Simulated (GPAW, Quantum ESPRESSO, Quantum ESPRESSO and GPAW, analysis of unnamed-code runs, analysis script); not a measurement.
# Ti_Al in Al2O3 (R-3c): one cell, two programs (Quantum ESPRESSO and GPAW)

How far apart do two plane-wave programs put the levels and formation energies of Ti_Al in Al2O3 (R-3c)? Both take a cell of 80 host atoms with 1 Al taken out and 1 Ti put in.

Program: Quantum ESPRESSO and GPAW. Level of theory: two programs on one cell. Results are calculated unless marked as measured.

### Step 1. The starting structure

The cell holds 80 atoms: 31 Al, 1 Ti and 48 O. Its edges and angles: a = 10.292 Å, b = 10.292 Å, c = 10.292 Å, α = 55.4°, β = 55.4°, γ = 55.4°. It derives from Al2O3 (space group R-3c). Nearest the centre at fractional (0.426, 0.426, 0.426): Ti2 at 0.00 Å, O49 at 1.86 Å, O20 at 1.86 Å, O26 at 1.86 Å, O25 at 1.98 Å, O18 at 1.98 Å, O47 at 1.98 Å, Al1 at 2.66 Å.

As a file:

```xyz
80
Lattice="4.7800 2.7597 8.6863 -4.7800 2.7597 8.6863 0.0000 -5.5194 8.6863" Properties=species:S:1:pos:R:3 pbc="T T T"
Al    0.0000    0.0000    8.4418
Ti    0.0000    0.0000   11.1023
Al    0.0000    0.0000    1.9271
Al    0.0000    0.0000    4.5876
O     0.9281   -1.3799    5.4289
O     1.6590    0.1138    7.6005
O    -1.6590   -0.1138    5.4289
O     0.7310    1.4937    5.4289
O    -0.7310   -1.4937    7.6005
O    -0.9281    1.3799    7.6005
Al    0.0000   -2.7597   12.7850
Al    0.0000   -2.7597   15.4455
Al    0.0000   -2.7597    6.2703
Al    0.0000   -2.7597    8.9307
O     0.9281   -4.1396    9.7721
O     1.6590   -2.6459   11.9436
O    -1.6590   -2.8735    9.7721
O     0.7310   -1.2661    9.7721
O    -0.7310   -4.2534   11.9436
O    -0.9281   -1.3799   11.9436
Al   -2.3900    1.3799   12.7850
Al   -2.3900    1.3799   15.4455
Al   -2.3900    1.3799    6.2703
Al   -2.3900    1.3799    8.9307
O    -1.4619    0.0000    9.7721
O    -0.7310    1.4937   11.9436
O    -4.0490    1.2661    9.7721
O    -1.6590    2.8735    9.7721
O    -3.1210   -0.1138   11.9436
O    -3.3181    2.7597   11.9436
Al   -2.3900   -1.3799   17.1281
Al   -2.3900   -1.3799   19.7886
Al   -2.3900   -1.3799   10.6134
Al   -2.3900   -1.3799   13.2739
O    -1.4619   -2.7597   14.1152
O    -0.7310   -1.2661   16.2868
O    -4.0490   -1.4937   14.1152
O    -1.6590    0.1138   14.1152
O    -3.1210   -2.8735   16.2868
O    -3.3181    0.0000   16.2868
Al    2.3900    1.3799   12.7850
Al    2.3900    1.3799   15.4455
Al    2.3900    1.3799    6.2703
Al    2.3900    1.3799    8.9307
O     3.3181    0.0000    9.7721
O     4.0490    1.4937   11.9436
O     0.7310    1.2661    9.7721
O     3.1210    2.8735    9.7721
O     1.6590   -0.1138   11.9436
O     1.4619    2.7597   11.9436
Al    2.3900   -1.3799   17.1281
Al    2.3900   -1.3799   19.7886
Al    2.3900   -1.3799   10.6134
Al    2.3900   -1.3799   13.2739
O     3.3181   -2.7597   14.1152
O     4.0490   -1.2661   16.2868
O     0.7310   -1.4937   14.1152
O     3.1210    0.1138   14.1152
O     1.6590   -2.8735   16.2868
O     1.4619    0.0000   16.2868
Al    0.0000    2.7597   17.1281
Al    0.0000    2.7597   19.7886
Al    0.0000    2.7597   10.6134
Al    0.0000    2.7597   13.2739
O     0.9281    1.3799   14.1152
O     1.6590    2.8735   16.2868
O    -1.6590    2.6459   14.1152
O     0.7310    4.2534   14.1152
O    -0.7310    1.2661   16.2868
O    -0.9281    4.1396   16.2868
Al    0.0000    0.0000   21.4713
Al    0.0000    0.0000   24.1317
Al    0.0000    0.0000   14.9565
Al    0.0000    0.0000   17.6170
O     0.9281   -1.3799   18.4584
O     1.6590    0.1138   20.6299
O    -1.6590   -0.1138   18.4584
O     0.7310    1.4937   18.4584
O    -0.7310   -1.4937   20.6299
O    -0.9281    1.3799   20.6299
```

Known beforehand: the electronic dielectric constant, (3.30, 3.30, 3.26) along x, y and z, and the static one, (9.71, 9.71, 11.85) along x, y and z, from a response run on this crystal (DFPT, PBEsol, ph.x of Quantum ESPRESSO) at that run's own cell.

The cell's shortest repeat is 9.6 Å.

### Step 2. Quantum ESPRESSO: the charge states

Each charge needs its own total energy at its own relaxed structure. The first state starts from small random displacements of the atoms near the defect, and the others from the structure of a charge already relaxed. A uniform background keeps charged cells neutral.

Method: Quantum ESPRESSO plane-wave DFT, PBEsol, GBRV 1.5 PBEsol potentials. One state in full; the table below says how the others differ.

The input, pw.in:

```
&CONTROL
  calculation = 'relax'
  prefix = 'pwscf'
  outdir = './tmp'
  pseudo_dir = './pseudo'
  tprnfor = .true.
  disk_io = 'low'
  nstep = 70
  forc_conv_thr = 0.00097
  etot_conv_thr = 0.0001
/
&SYSTEM
  ibrav = 0
  nat = 80
  ntyp = 3
  ecutwfc = 40
  ecutrho = 324
  nbnd = 200
  occupations = 'fixed'
  tot_charge = 1
  nosym = .true.
/
&ELECTRONS
  conv_thr = 8d-08
  electron_maxstep = 100
  mixing_beta = 0.5
/
&IONS
  ion_dynamics = 'bfgs'
/
ATOMIC_SPECIES
Al    26.9815 al_pbesol_v1.uspp.F.UPF
Ti    47.8670 ti_pbesol_v1.4.uspp.F.UPF
O     15.9990 o_pbesol_v1.2.uspp.F.UPF
CELL_PARAMETERS angstrom
   4.7799813494    2.7597235716    8.6862846280
  -4.7799813494    2.7597235716    8.6862846280
   0.0000000000   -5.5194471434    8.6862846280
ATOMIC_POSITIONS crystal
Al     0.3289203833    0.3238743669    0.3185100383
Ti     0.4290670034    0.4293986724    0.4246320915
[... 15 atom lines left out ...]
O      0.3694493706    0.2263026291    0.5301523983
[... 1 atom line left out ...]
O      0.2795006050    0.4668877752    0.6242775396
[... 4 atom lines left out ...]
O      0.2189605840    0.5336763204    0.3716520188
O      0.4738967113    0.6194039326    0.2823423443
[... 6 atom lines left out ...]
Al     0.0790797764    0.5755269215    0.5705602144
[... 13 atom lines left out ...]
O      0.5337817472    0.3721703103    0.2221107322
[... 1 atom line left out ...]
O      0.6251110899    0.2835077054    0.4673642638
O      0.7740153276    0.4690482913    0.1278227454
[... 2 atom lines left out ...]
Al     0.5761918634    0.0781894604    0.5721158801
[... 9 atom lines left out ...]
Al     0.5712533500    0.5752173112    0.0703787126
[... 16 atom lines left out ...]
O      0.7779218274    0.9720781726    0.6250000000
K_POINTS crystal
1
0.25 0.25 0.25 1.0
```

The input, pp_potential.in:

```
&INPUTPP
  prefix = 'pwscf'
  outdir = './tmp'
  filplot = 'potential.dat'
  plot_num = 11
/
&PLOT
  nfile = 1
  filepp(1) = 'potential.dat'
  iflag = 3
  output_format = 6
  fileout = 'potential.cube'
/
```

Launch:

```console
OMP_NUM_THREADS=1 mpirun -n 4 pw.x -in pw.in > pw.out
OMP_NUM_THREADS=1 mpirun -n 4 pp.x -in pp_potential.in > pp_potential.out
```

Output:

```text
[shortened: banners, details of potentials and solvers, and blank lines are left out]
     one sub-group per band group will be used
     scalapack distributed-memory algorithm (size of sub-group:  2*  2 procs)
     bravais-lattice index     =            0
     lattice parameter (alat)  =      19.4482  a.u.
     unit-cell volume          =    4639.5269 (a.u.)^3
     number of atoms/cell      =           80
     number of atomic types    =            3
     number of electrons       =       392.00
     number of Kohn-Sham states=          200
     kinetic-energy cutoff     =      40.0000  Ry
     charge density cutoff     =     324.0000  Ry
     scf convergence threshold =      8.0E-08
     mixing beta               =       0.5000
     number of iterations used =            8  plain     mixing
     energy convergence thresh.=      1.0E-04
     force convergence thresh. =      9.7E-04
     Exchange-correlation= SLA  PW   PSX  PSC
                           (   1   4  10   8   0   0   0)
[...]
total energy              =   -1884.46385725 Ry
     estimated scf accuracy    <          1.1E-09 Ry
     iteration #  7     ecut=    40.00 Ry     beta= 0.50
[...]
k = 0.0000 0.0000 0.2962 ( 19818 PWs)   bands (ev):
   -48.4496 -24.9214 -24.9210 -24.8584 -11.4019 -10.8773 -10.4422 -10.4100
[...]
highest occupied, lowest unoccupied level (ev):     7.5924   11.0613
!    total energy              =   -1884.46385725 Ry
     estimated scf accuracy    <          1.3E-10 Ry
[...]
convergence has been achieved in   7 iterations
     Forces acting on atoms (cartesian axes, Ry/au):
     atom    1 type  1   force =    -0.00011829   -0.00009851   -0.00037932
[...]
Total force =     0.003100     Total SCF correction =     0.000025
[...]
bfgs converged in  11 scf cycles and  10 bfgs steps
[...]
End of BFGS Geometry Optimization
     Final energy             =   -1884.4638572508 Ry
[...]
ATOMIC_POSITIONS (crystal)
Al               0.3222506216        0.3227340966        0.3218426227
[...]
JOB DONE.
```

Run time: 14 min. Hardware: 4 MPI ranks of Arm Neoverse V1, shared host; peak memory 2.4 GiB; 56 min of CPU time.

The runs, on 4 MPI ranks of Arm Neoverse V1, shared host:

```
charge  moment held (μB)                k-points  occupations    outcome  force calls  largest force component (eV/Å)    time
    +1           no spin  one point at (¼, ¼, ¼)        fixed  converged           11                           0.018  14 min
     0                 1  one point at (¼, ¼, ¼)        fixed  converged            8                           0.024  53 min
```

### Step 3. GPAW: the charge states

Each charge needs its own total energy at its own relaxed structure. GPAW starts from the structures that Quantum ESPRESSO relaxed in the same cell. A uniform background keeps charged cells neutral.

Method: GPAW plane-wave PAW DFT, PBEsol. One state in full; the table below says how the others differ.

The input, run.py:

```python
import numpy as np
from ase.io import read, write
from ase.parallel import parprint, world
from gpaw import GPAW, PW
from gpaw import setup_paths
from ase.optimize import BFGS

setup_paths.insert(0, '.')
atoms = read('POSCAR')
calc = GPAW(mode=PW(550),
            xc='PBEsol',
            kpts=[[0.25, 0.25, 0.25]],
            charge=1,
            occupations={'name': 'fermi-dirac', 'width': 0.001},
            nbands=204,
            convergence={'density': 1e-05, 'forces': 0.001},
            maxiter=150,
            symmetry='off',
            txt='gpaw.txt')
atoms.calc = calc
opt = BFGS(atoms, trajectory='relax.traj', logfile='-')
done = opt.run(fmax=0.025, steps=80)
parprint('Converged:', done)
energy = atoms.get_potential_energy()
forces = atoms.get_forces()
parprint(f'Energy: {energy:.6f} eV, largest force {np.linalg.norm(forces, axis=1).max():.4f} eV/A')
calc.write('gs.gpw')
write('final.xyz', atoms)
for s in range(calc.get_number_of_spins()):
    parprint('Levels (eV), spin', s, calc.get_eigenvalues(kpt=0, spin=s)[-16:].round(3))
field = calc.get_electrostatic_potential()
if world.rank == 0:
    np.save('potential.npy', field)
field = calc.get_pseudo_density()
if world.rank == 0:
    np.save('density.npy', field)
```

The input, POSCAR:

```
Al Ti Al O  Al O  Al O  Al O  Al O  Al O  Al O  Al O 
 1.0000000000000000
     4.7799813493931840    2.7597235716810609    8.6862846279751231
    -4.7799813493931840    2.7597235716810609    8.6862846279751231
     0.0000000000000000   -5.5194471433621226    8.6862846279751231
 Al  Ti  Al  O   Al  O   Al  O   Al  O   Al  O   Al  O   Al  O   Al  O  
   1   1   2   6   4   6   4   6   4   6   4   6   4   6   4   6   4   6
Direct
  0.3222506215531493  0.3227340965968464  0.3218426226879602
  0.4273664521021432  0.4281217811468555  0.4272390891707538
[... 13 atom lines left out ...]
  0.4729200927148735  0.1254747057523994  0.7762547711707177
[... 1 atom line left out ...]
  0.3768619247894175  0.2183412761233153  0.5270282312086418
[... 1 atom line left out ...]
  0.2764849500523432  0.4705838141505945  0.6284709357390302
[... 4 atom lines left out ...]
  0.2175563482234565  0.5279739469939595  0.3765080449099076
  0.4698327498424447  0.6293754341852127  0.2759287692721600
[... 6 atom lines left out ...]
  0.0667200756938118  0.5775790349714874  0.5750666321065957
[... 13 atom lines left out ...]
  0.5274117319030041  0.3773297714353713  0.2174073514219582
[... 1 atom line left out ...]
  0.6286093383696778  0.2770760501702043  0.4698222623091873
[... 3 atom lines left out ...]
  0.5754465960720039  0.0674611070535012  0.5767864017661350
[... 9 atom lines left out ...]
  0.5769610447956454  0.5759023394538451  0.0665193235681009
[... 16 atom lines left out ...]
  0.7774634185460217  0.9728432174167020  0.6245843960221963
```

Launch:

```console
gpaw-setup -f PBEsol Al O Ti
OMP_NUM_THREADS=1 mpirun -n 4 gpaw python run.py > stdout
```

Output:

```text
[shortened: banners, details of potentials and solvers, and blank lines are left out]
Input parameters:
  mode=PW(ecut=550.0),
  charge=1,
  convergence={'density': 1e-05, 'forces': 0.001},
  kpts=KPoints(kpts=array([[0.25, 0.25, 0.25]])),
  maxiter=150,
  nbands=204,
  occupations=Occupations(name='fermi-dirac', width=0.001),
  symmetry=Symmetry(point_group=False, time_reversal=False),
  xc=XC(name='PBEsol')
Atoms  # Å, Bohr magnetons
|    | symbol |         x |         y |         z |    initial magnetic moments |
|  0 |     Al | -0.002311 |  0.003586 |  8.398137 | ( 0.0000,  0.0000,  0.0000) |
[...]
Unit cell  # Å
| periodic |         x |         y |        z |   lengths |    angles |
|      yes |  4.779981 |  2.759724 | 8.686285 | 10.291542 | 55.350205 |
|      yes | -4.779981 |  2.759724 | 8.686285 | 10.291542 | 55.350205 |
|      yes |  0.000000 | -5.519447 | 8.686285 | 10.291542 | 55.350204 |
Number of symmetries: 1
[...]
Fermi level: 7.591
[...]
| band index |      eig [eV] | occ [0-2] |
|          0 |       -49.974 |     2.000 |
[...]
Gap: 3.461 eV
[...]
Forces  # eV/Ang
|        x |        y |        z |
| -0.00306 | -0.00251 |  0.02097 |  # Al   0
[...]
SCF iterations
|iter     | |      energy | eigst |  dens |force |
[...]
Converged in 8 steps
[...]
Energy contributions relative to reference atoms: (reference = -325122.120131)
Energy contributions:
  Kinetic:         586.147016
  Coulomb:        -532.391853
  Zero:              4.737094
  External:          0.000000
  Xc:             -696.306940
  Entropy:          -0.000000
[...]
Free energy:    -637.814684
  Extrapolated:   -637.814684
[...]
Fermi level: 7.591
[...]
| band index |      eig [eV] | occ [0-2] |
|          0 |       -49.993 |     2.000 |
[...]
Gap: 3.439 eV
[...]
Forces  # eV/Ang
|        x |        y |        z |
| -0.00081 | -0.00291 | -0.01603 |  # Al   0
[key lines of the parts left out:]
dipole moment: (-1.247326, 1.363907, 11.525605)  # |e|*Ang
```

The runs, on 4 MPI ranks of Arm Neoverse V1, shared host:

```
charge  moment held (μB)                k-points    occupations    outcome  force calls  largest force component (eV/Å)
    +1           no spin  one point at (¼, ¼, ¼)  0.001 eV wide  converged            3                           0.016
     0                 1  one point at (¼, ¼, ¼)  0.001 eV wide  converged           17                           0.016
```

### Step 4. Corrections

A charged cell interacts with its periodic copies and the background. The energy of a point charge, screened by the host's static dielectric constant, removes the leading part. The potential at far atoms (Gaussian weight of 0.7 Å), less the host's and less the model's, gives a shift, which enters times the charge. Each program has its own host run, band edges and elemental references.

Quantum ESPRESSO, by state, in eV:

```
charge  moment (μB)  energy over the host, electrons at the valence top  point-charge term  shift at far sites  its spread  correction
    +1            0                                            -1532.89              0.227               0.119       0.054       0.346
     0            1                                            -1528.87              0.000               0.128       0.026       0.000
```

GPAW, by state, in eV:

```
charge  moment (μB)  energy over the host, electrons at the valence top  point-charge term  shift at far sites  its spread  correction
    +1            0                                              -5.430              0.227               0.015       0.055       0.242
     0            1                                              -1.553              0.000               0.022       0.031       0.000
```

### Step 5. Side by side

Gap and levels in eV, each from its own valence top; in brackets without the correction:

```
         program    gap         (+1/0)
Quantum ESPRESSO  5.988  3.675 (4.021)
            GPAW  5.977  3.634 (3.877)
```

Formation energies in eV, Fermi level at the valence top, the exchanged atoms taken from or given to their elements:

```
charge  Quantum ESPRESSO    GPAW  difference
    +1            -2.168  -2.122       0.046
     0             1.507   1.513       0.006
```

### Step 6. Results

* difference in the gap: 0.011 eV
* largest difference in a level: 0.041 eV
* largest difference in a formation energy: 0.046 eV

In words: The corrected levels differ by at most 0.041 eV, the gaps by 0.011 eV and the formation energies by 0.046 eV. Quantum ESPRESSO gives (+1/0) at 3.67 eV above the valence top, in a gap of 5.99 eV (charges 0 to +1 were run). GPAW gives (+1/0) at 3.63 eV above the valence top, in a gap of 5.98 eV (charges 0 to +1 were run). From the first structures the second relaxations gained at most 0.018 eV. Uncorrected, the levels differ by up to 0.14 eV, since the programs set the zero of the potential differently; the shift at far sites takes that out. The remarks that follow take the numbers of Quantum ESPRESSO. At charge 0, the lowest that was run, an empty one-electron level stands about 4.4 eV above the valence top, so further levels may lie in the gap at charges that weren't run. Under Al-rich conditions the lowest formation energy of the charges run is negative for Fermi levels from 0.00 to 2.17 eV. Under O-rich conditions the lowest formation energy of the charges run is negative for Fermi levels from 0.00 to 5.99 eV. The foreign element is taken from its own standard phase; compounds that it forms with the host's elements would lower its chemical potential, for oxides and fluorides by several eV, and raise these energies as much, so the negative values may come from the reference alone. Where the chemical potentials rest on the O2 molecule, as in the limit rich in that element, it is taken at 0 K, with no correction of the binding and no zero-point energy. Core time for the states listed: 4.5 h with Quantum ESPRESSO, the first from displaced ideal sites and the others chained to it, on shared hosts. Agreement tests the programs, not the model: both share the functional, the cell, the sampling and the correction. Limits: one k-point off the zone centre stands for the whole zone; PBEsol makes the gap too small and tends to spread out bound carriers.

[Logs are printed without paths, hosts, clocks, repeated set-up lines and the standing remarks that a program may print on its own settings, such as how far it seeks lower states.]

[Hosts, paths, dates, database ids (printed as entryN), source tags and the programs' standing remarks are cut or masked in the printed files.]

[Where a table of states has a column of steps, it counts the stored structures, which are thinned; the runs took as many ionic steps or more.]

[For some hosts the program warned that the k-mesh of the response run may be too coarse for force constants and the static dielectric constant; such warnings are not shown here.]

[This study's Quantum ESPRESSO runs used version 7.5.]
